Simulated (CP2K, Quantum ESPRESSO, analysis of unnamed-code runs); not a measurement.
## Rb_i (8-fold void) in RbCl (Fm-3m): how far do the levels depend on the basis and the functional? (CP2K)

Question: at which Fermi levels does Rb_i (8-fold void) in RbCl (Fm-3m) change its charge, and how much of the answer depends on the basis and the functional? The model is a cell of 64 host atoms with 1 Rb put in.

Method: CP2K Gaussian and plane waves DFT, PBEsol, SR-DZVP basis, GTH potentials; charged supercells in a uniform background, point-charge correction with alignment at far sites; energies and band edges count from a defect-free reference that was run again at each level, in CP2K 2026.2.

## Step 1: The starting structure

The cell holds 65 atoms: 33 Rb and 32 Cl. Cell: a = 13.235 Å, b = 13.235 Å, c = 13.235 Å, α = 90.0°, β = 90.0°, γ = 90.0°. It derives from RbCl (space group Fm-3m). Nearest the centre at fractional (0.376, 0.375, 0.376): Rb65 at 0.00 Å, Rb57 at 2.84 Å, Cl46 at 2.85 Å, Cl53 at 2.86 Å, Cl31 at 2.86 Å, Rb34 at 2.86 Å, Rb12 at 2.86 Å, Cl8 at 2.87 Å.

Screening for the image-charge correction: ε∞ = 2.39, ε0 = 5.39, from a response run on this crystal (DFPT, PBEsol, Quantum ESPRESSO) at that run's own cell.

The cell's shortest repeat is 13.2 Å.

The lattice is that of the generated start and is not relaxed at this level, so the cell is under some stress. The defect cells started from host positions that belonged to a slightly different cell and were relaxed from there (far atoms can keep part of that offset, which is not corrected); the defect-free reference was therefore run again, with its atoms relaxed in this cell from the symmetric sites after random displacements of about 0.02 Å, and all energies, band edges, site potentials and the largest displacements by state count from it. The distances above are those of the first positions.

## Step 2: Band edges

Levels are counted from the valence top, which comes from the defect-free supercell, zone centre alone; the energy of the host comes from the defect-free supercell at the defects' own k-points, so that the host's part of the sampling error cancels.

The reference run again (same program, basis, grids and k-point as the defect cells; input and log not shown here) gives a total energy of -34055.305 eV, 0.013 eV below the mismatched cell, a highest filled level at -0.180 eV and a lowest empty one at 4.537 eV on its own zero.

The gap at this level is 4.72 eV.

Test of the sampling: at the zone centre alone the host's energy lies 7 meV an atom above its value on a dense mesh of the primitive cell, both taken in plane waves, close enough for the relaxations.

## Step 3: Relaxing each charge state

Each state starts from the atoms near the defect displaced at random, so that no symmetry of the ideal site is imposed. An odd electron count needs spin polarisation, and the total moment is held fixed to keep the state apart from its neighbours in spin. Charge 0 is shown in full.

defect.inp

```
&GLOBAL
  PROJECT defect
  RUN_TYPE GEO_OPT
  PRINT_LEVEL LOW
&END GLOBAL
&FORCE_EVAL
  METHOD QS
  &DFT
    BASIS_SET_FILE_NAME BASIS_MOLOPT
    POTENTIAL_FILE_NAME GTH_POTENTIALS
    UKS T
    MULTIPLICITY 2
    &MGRID
      CUTOFF 500
      REL_CUTOFF 45
      NGRIDS 5
    &END MGRID
    &QS
      METHOD GPW
      EPS_DEFAULT 1.0E-10
      EXTRAPOLATION USE_PREV_P
    &END QS
    &SCF
      SCF_GUESS ATOMIC
      EPS_SCF 1.0E-5
      MAX_SCF 150
      ADDED_MOS 16 16
      CHOLESKY OFF
      EPS_EIGVAL 1.0E-7
      &DIAGONALIZATION ON
        ALGORITHM STANDARD
      &END DIAGONALIZATION
      &MIXING ON
        METHOD BROYDEN_MIXING
        ALPHA 0.2
        BETA 1.5
        NBUFFER 8
      &END MIXING
      &SMEAR ON
        METHOD FERMI_DIRAC
        ELECTRONIC_TEMPERATURE [K] 116.045
        FIXED_MAGNETIC_MOMENT 1
      &END SMEAR
    &END SCF
    &XC
      &XC_FUNCTIONAL
        &GGA_X_PBE_SOL
        &END GGA_X_PBE_SOL
        &GGA_C_PBE_SOL
        &END GGA_C_PBE_SOL
      &END XC_FUNCTIONAL
    &END XC
    &PRINT
      &KPOINTS ON
      &END KPOINTS
      &MULLIKEN ON
        &EACH
          QS_SCF 0
          GEO_OPT 0
          CELL_OPT 0
          MD 0
        &END EACH
        ADD_LAST NUMERIC
      &END MULLIKEN
      &MO ON
        ENERGIES T
        OCCUPATION_NUMBERS T
        &EACH
          QS_SCF 0
          GEO_OPT 0
          CELL_OPT 0
          MD 0
        &END EACH
        ADD_LAST NUMERIC
      &END MO
      &E_DENSITY_CUBE ON
        STRIDE 2 2 2
        &EACH
          QS_SCF 0
          GEO_OPT 0
          CELL_OPT 0
          MD 0
        &END EACH
        ADD_LAST NUMERIC
      &END E_DENSITY_CUBE
      &V_HARTREE_CUBE ON
        STRIDE 2 2 2
        &EACH
          QS_SCF 0
          GEO_OPT 0
          CELL_OPT 0
          MD 0
        &END EACH
        ADD_LAST NUMERIC
      &END V_HARTREE_CUBE
    &END PRINT
  &END DFT
  &SUBSYS
    &CELL
      A 13.2348292000 0.0000000000 0.0000000000
      B 0.0000000000 13.2348292000 0.0000000000
      C 0.0000000000 0.0000000000 13.2348292000
      PERIODIC XYZ
    &END CELL
    &COORD
      Rb  0.0063094031 0.0195878406 0.0080882937
      Rb  0.0217664031 3.3231698406 3.3192012938
      Rb  3.3171284031 0.0148568406 3.3083212937
      Rb  3.3043524031 3.3149748406 0.0090852937
      Cl  0.0223204031 0.0220358406 3.3083162937
      Cl  -0.0019015969 3.3264948406 0.0168842937
      Cl  3.3068024031 0.0093818406 0.0091662937
      Cl  3.3148335810 3.2803576056 3.2798177356
      Rb  0.0101614031 0.0072098406 6.6044682938
      Rb  0.0151894031 3.3056358406 9.9192242938
      Rb  3.3138034031 0.0111638406 9.9127002937
      Rb  3.2852494737 3.3346385432 6.5832561631
      Cl  0.0150824031 0.0024518406 9.9123062937
      Cl  0.0183154031 3.3055718406 6.6192532937
      Cl  3.3083584031 0.0141678406 6.6089122938
      Cl  3.3166754031 3.3102908406 9.9190432938
      Rb  0.0133574031 6.6206948406 0.0251192937
      Rb  0.0084544031 9.9255068406 3.3051562938
      Rb  3.3328297023 6.6300818284 3.3488215750
      Rb  3.3034234031 9.9164048406 -0.0045367063
      Cl  0.0150834031 6.6241808406 3.3243282938
      Cl  0.0017014031 9.9271168406 0.0088572937
      Cl  3.3174014031 6.6139798406 0.0025932937
      Cl  3.3063674031 9.9186118406 3.2977262937
      Rb  0.0050474031 6.6073818406 6.6255032938
      Rb  0.0140924031 9.9076578406 9.9071632938
      Rb  3.3169724031 6.6154018406 9.9063692938
      Rb  3.3004124031 9.9158778406 6.5965012938
      Cl  0.0162234031 6.6062938406 9.9272862938
      Cl  0.0030784031 9.9065838406 6.6077942938
      Cl  3.2857544310 6.6511761324 6.5765845002
      Cl  3.3205574031 9.9090758406 9.9033692937
      Rb  6.6053494031 -0.0048621594 0.0174772937
      Rb  6.5887651291 3.2780223065 3.3368389627
      Rb  9.9159914031 0.0226718406 3.3167882937
      Rb  9.9078494031 3.3131688406 0.0215222937
      Cl  6.6193904031 0.0088598406 3.3155972938
      Cl  6.6066674031 3.2955898406 0.0150542937
      Cl  9.9074244031 0.0121558406 0.0144372937
      Cl  9.9222804031 3.3282438406 3.3252192938
      Rb  6.6070914031 0.0130858406 6.6185442938
      Rb  6.6206124031 3.3032878406 9.9177612938
      Rb  9.9172724031 0.0050778406 9.9186772938
      Rb  9.9178524031 3.3161488406 6.6263382937
      Cl  6.6168554031 0.0052598406 9.9199862938
      Cl  6.6225121399 3.2651031076 6.6094591761
      Cl  9.9105454031 0.0164318406 6.6178342937
      Cl  9.9137224031 3.3098698406 9.9255922938
      Rb  6.6167794031 6.5966328406 0.0086432937
      Rb  6.6059344031 9.9109238406 3.3090892937
      Rb  9.9238564031 6.6228548406 3.3196532937
      Rb  9.9074624031 9.9147298406 0.0010492937
      Cl  6.5768013505 6.6406059676 3.3190917615
      Cl  6.6026374031 9.8970748406 0.0083622937
      Cl  9.9175814031 6.6144758406 0.0209262937
      Cl  9.9092324031 9.9318978406 3.3083962937
      Rb  6.5977224925 6.6623416478 6.6087928314
      Rb  6.6155614031 9.9043928406 9.9104232938
      Rb  9.9206264031 6.6070948406 9.9203642937
      Rb  9.9059764031 9.9193718406 6.6053302938
      Cl  6.6252444031 6.6072898406 9.9121732937
      Cl  6.6067444031 9.9164138406 6.6109352937
      Cl  9.9089354031 6.6167198406 6.6218412938
      Cl  9.9247104031 9.9111238406 9.9036942938
      Rb  5.0255109676 4.9700400929 4.9531030416
    &END COORD
    &KIND Rb
      BASIS_SET DZVP-MOLOPT-SR-GTH-q9
      POTENTIAL GTH-PBE-q9
    &END KIND
    &KIND Cl
      BASIS_SET DZVP-MOLOPT-SR-GTH-q7
      POTENTIAL GTH-PBE-q7
    &END KIND
    &PRINT
      &ATOMIC_COORDINATES ON
      &END ATOMIC_COORDINATES
      &CELL ON
      &END CELL
    &END PRINT
  &END SUBSYS
  &PRINT
    &FORCES ON
    &END FORCES
  &END PRINT
&END FORCE_EVAL
&MOTION
  &GEO_OPT
    OPTIMIZER BFGS
    MAX_ITER 80
    MAX_FORCE [eV*angstrom^-1] 0.04
    RMS_FORCE [eV*angstrom^-1] 0.04
    MAX_DR 5.0E-2
    RMS_DR 3.0E-2
  &END GEO_OPT
  &PRINT
    &TRAJECTORY ON
    &END TRAJECTORY
    &CELL ON
    &END CELL
    &FORCES ON
    &END FORCES
    &RESTART OFF
    &END RESTART
    &RESTART_HISTORY OFF
    &END RESTART_HISTORY
  &END PRINT
&END MOTION
```

On the command line:

```bash
> OMP_NUM_THREADS=1 cp2k.psmp -i defect.inp -o defect.out
```

Numbers of over 12 decimals in the logs are rounded to 6 here.

Output:

```text
CP2K| version string:                                       CP2K version 2026.2
 CP2K| Input file name                                                defect.inp

[...]
GLOBAL| Basis set file name                                        BASIS_MOLOPT
 GLOBAL| Potential file name                                      GTH_POTENTIALS
[...]
GLOBAL| Project name                                                     defect
 GLOBAL| Run type                                                        GEO_OPT
[...]
GLOBAL| Total number of message passing processes                             1
 GLOBAL| Number of threads for this process                                    1
[...]
CELL| Volume [angstrom^3]:                                          2318.221999
 CELL| Vector a [angstrom]:      13.235     0.000     0.000   |a| =    13.234829
 CELL| Vector b [angstrom]:       0.000    13.235     0.000   |b| =    13.234829
 CELL| Vector c [angstrom]:       0.000     0.000    13.235   |c| =    13.234829
 CELL| Angle (b,c), alpha [degree]:                                    90.000000
 CELL| Angle (a,c), beta  [degree]:                                    90.000000
 CELL| Angle (a,b), gamma [degree]:                                    90.000000
 CELL| Numerically orthorhombic:                                             YES
 CELL| Periodicity                                                           XYZ

[...]
TOTAL NUMBERS AND MAXIMUM NUMBERS

  Total number of            - Atomic kinds:                                   2
                             - Atoms:                                         65
                             - Shell sets:                                    65
                             - Shells:                                       358
                             - Primitive Cartesian functions:                359
                             - Cartesian basis functions:                    943
                             - Spherical basis functions:                    878

  Maximum angular momentum of- Orbital basis functions:                        2
                             - Local part of the GTH pseudopotential:          2
                             - Non-local part of the GTH pseudopotential:      3

 MODULE QUICKSTEP: ATOMIC COORDINATES IN ANGSTROM

   Atom Kind Element         X             Y             Z       Z(eff)     Mass
[... as in the input ...]

 SCF PARAMETERS         Density guess:                                    ATOMIC
                        --------------------------------------------------------
                        max_scf:                                             150
                        max_scf_history:                                       0
                        max_diis:                                              4
                        --------------------------------------------------------
                        eps_scf:                                        1.00E-05
                        eps_scf_history:                                0.00E+00
                        eps_diis:                                       1.00E-01
                        eps_eigval:                                     1.00E-07
                        --------------------------------------------------------
                        level_shift [a.u.]:                             0.000000
                        added MOs                                        16   16
                        --------------------------------------------------------
                        Mixing method:                            BROYDEN_MIXING
                                                charge density mixing in g-space
                        --------------------------------------------------------
                        Smear method:                                FERMI_DIRAC
                        Electronic temperature [K]:                        116.0
                        Electronic temperature [a.u.]:                  3.67E-04
                        Accuracy threshold:                             1.00E-10
                        Fixed magnetic moment set to:                        1.0
                        --------------------------------------------------------
                        No outer SCF

 BFGS| Use rational function optimization for step estimation:                NO
 BFGS| Use model Hessian for initial guess:                                  YES
 BFGS| Restart Hessian:                                                       NO
 BFGS| Trust radius:                                                       0.472

[...]
***                     STARTING GEOMETRY OPTIMIZATION                      ***
 ***                                   BFGS                                  ***
[...]
Extrapolation method: initial_guess

 Spin 1

 Number of electrons:                                                        261
 Number of occupied orbitals:                                                261
 Number of molecular orbitals:                                               277

 Spin 2

 Number of electrons:                                                        260
 Number of occupied orbitals:                                                260
[...]
***                    GEOMETRY OPTIMIZATION COMPLETED                      ***
[...]
write_final_structure: Optimization converged, writing XYZ file gladly:
  defect-FINAL-1_6.xyz

 write_final_structure: Optimization converged, writing CIF file gladly:
  defect-FINAL-1_6.cif

 write_final_structure: Done!

                    Reevaluating energy at the minimum

 Extrapolation method: previous_p

 Spin 1

 Number of electrons:                                                        261
 Number of occupied orbitals:                                                261
 Number of molecular orbitals:                                               277

 Spin 2

 Number of electrons:                                                        260
 Number of occupied orbitals:                                                260
 Number of molecular orbitals:                                               276

 Number of orbital functions:                                                878
 Number of independent orbital functions:                                    878

 SCF WAVEFUNCTION OPTIMIZATION

  Step     Update method    Convergence         Total energy    Change
  ------------------------------------------------------------------------------
     1 Broy./Diag. 0.20E+00     0.00002375     -1275.4828200415 -1.28E+03
     2 Broy./Diag. 0.20E+00     0.00000075     -1275.4827910914  2.90E-05

  *** SCF run converged in     2 steps ***

  Electronic density on regular grids:       -520.9999999997        0.0000000003
  Core density on regular grids:              520.9999999483       -0.0000000517
  Total charge density on r-space grids:       -0.0000000514
  Total charge density g-space grids:          -0.0000000514

  Overlap energy of the core charge distribution:               0.000000
  Self energy of the core charge distribution:              -2617.696444
  Core Hamiltonian energy:                                    589.947624
  Hartree energy:                                             967.378413
  Exchange-correlation energy:                               -215.112384
  Electronic entropic energy:                                  -0.000000
  Fermi energy:                                                 0.180217

  Total energy:                                             -1275.482791
  Total energy (extrapolated to T->0):                      -1275.482791

 MO| ALPHA EIGENVALUES AND OCCUPATION NUMBERS
 MO|
 MO|  Index      Eigenvalue [a.u.]        Eigenvalue [eV]             Occupation
 [... lower levels ...]
 MO|    252              -0.003463              -0.094226               1.000000
 MO|    253              -0.003446              -0.093782               1.000000
 MO|    254              -0.003444              -0.093710               1.000000
 MO|    255              -0.003426              -0.093224               1.000000
 MO|    256              -0.003419              -0.093046               1.000000
 MO|    257              -0.003408              -0.092727               1.000000
 MO|    258              -0.001063              -0.028934               1.000000
 MO|    259              -0.001058              -0.028782               1.000000
 MO|    260              -0.001031              -0.028052               1.000000
 MO|    261               0.168269               4.578827               1.000000
[...]
MO| Sum:                                                             261.000000
 MO| E(Fermi):            0.201729 a.u.          5.489320 eV
 MO| Band gap:            0.044923 a.u.          1.222418 eV

 MO| BETA EIGENVALUES AND OCCUPATION NUMBERS
 MO|
 MO|  Index      Eigenvalue [a.u.]        Eigenvalue [eV]             Occupation
 [... lower levels ...]
[...]
MO|    272               0.243879               6.636284               0.000000
 MO|    273               0.247914               6.746074               0.000000
 MO|    274               0.247969               6.747575               0.000000
 MO|    275               0.248042               6.749570               0.000000
 MO|    276               0.252544               6.872073               0.000000
 MO| Sum:                                                             260.000000
 MO| E(Fermi):            0.158706 a.u.          4.318613 eV
 MO| Band gap:            0.171107 a.u.          4.656070 eV

  Integrated spin density:                                          1.0000000000
  Integrated absolute spin density:                                 1.0409567434

 The sum of alpha and beta density is written in Cube    file format to the file:

 defect-ELECTRON_DENSITY-1_6.cube

 The spin density is written in Cube    file format to the file:

 defect-SPIN_DENSITY-1_6.cube

 !-----------------------------------------------------------------------------!
                     Mulliken Population Analysis

 #  Atom  Element  Kind  Atomic population (alpha,beta) Net charge  Spin moment
       1     Rb       1         4.243723     4.222636     0.533641     0.021088
       2     Rb       1         4.260826     4.223882     0.515292     0.036944
       3     Rb       1         4.260826     4.224541     0.514633     0.036286
       4     Rb       1         4.261145     4.224162     0.514693     0.036982
       5     Cl       2         3.761865     3.765401    -0.527266    -0.003536
       6     Cl       2         3.761913     3.765465    -0.527378    -0.003552
       7     Cl       2         3.761882     3.765421    -0.527302    -0.003539
       8     Cl       2         3.749378     3.755742    -0.505120    -0.006364
       9     Rb       1         4.248880     4.227816     0.523304     0.021063
      10     Rb       1         4.249235     4.227814     0.522951     0.021421
[...]
61     Cl       2         3.758469     3.763103    -0.521572    -0.004633
      62     Cl       2         3.758238     3.762812    -0.521050    -0.004574
      63     Cl       2         3.758458     3.763079    -0.521537    -0.004621
      64     Cl       2         3.762544     3.765903    -0.528447    -0.003360
      65     Rb       1         4.447747     4.353396     0.198857     0.094351
 # Total charge and spin      261.000000   260.000000    -0.000000     1.000000

 !-----------------------------------------------------------------------------!

 ENERGY| Total FORCE_EVAL ( QS ) energy [hartree]          -1275.482791
```

The job ended after 54 min (1 thread of Arm Neoverse V1, shared host; peak memory 6.2 GiB).

The trajectory file begins after the first move, so step 0 below is not the start; the moves count from the displaced start. The last entry is the final structure solved once more.

Relaxation path:

| step | energy less that of the first step (eV) |
| --- | --- |
| 0 | 0.0000 |
| 1 | -0.3763 |
| 2 | -0.4707 |
| 3 | -0.5194 |
| 4 | -0.5386 |
| 5 | -0.5463 |
| 6 | -0.5455 |

The atoms that moved most (Å):

```csv
atom,dx,dy,dz,length
Rb34,0.326,-0.282,-0.323,0.539
Rb19,-0.312,0.286,-0.330,0.537
Rb12,-0.278,-0.316,0.320,0.529
Rb57,0.309,0.267,0.305,0.509
Cl53,0.108,0.059,-0.080,0.147
Cl46,0.065,-0.039,0.079,0.110
Cl31,-0.045,0.038,0.089,0.107
Cl14,-0.093,0.003,0.001,0.093
```

Neighbours of Rb65 at the end:

| atom | distance (Å) |
| --- | --- |
| Cl46 | 2.982 |
| Cl8 | 2.984 |
| Cl31 | 2.984 |
| Cl53 | 2.984 |
| Rb57 | 3.372 |
| Rb34 | 3.378 |
| Rb12 | 3.380 |
| Rb19 | 3.385 |

[end of part 1 of 2]

[Logs are printed without paths, hosts, clocks, repeated set-up lines and the standing remarks that a program may print on its own settings, such as how far it seeks lower states.]

[Hosts, paths, dates, database ids (printed as entryN), source tags and the programs' standing remarks are cut or masked in the printed files.]

[For some hosts the program warned that the k-mesh of the response run may be too coarse for force constants and the static dielectric constant; such warnings are not shown here.]

[Charge tables in the logs are Mulliken or Hirshfeld populations, whose sizes and signs can differ; where basis functions stand at a vacancy, SIESTA counts their charge against the missing atom's valence.]

[In relaxation paths of CP2K, step 0 can be the structure after the first move, since the trajectory file begins there, and the last row can be the final structure solved once more.]

[This study's Quantum ESPRESSO runs used version 7.5.]
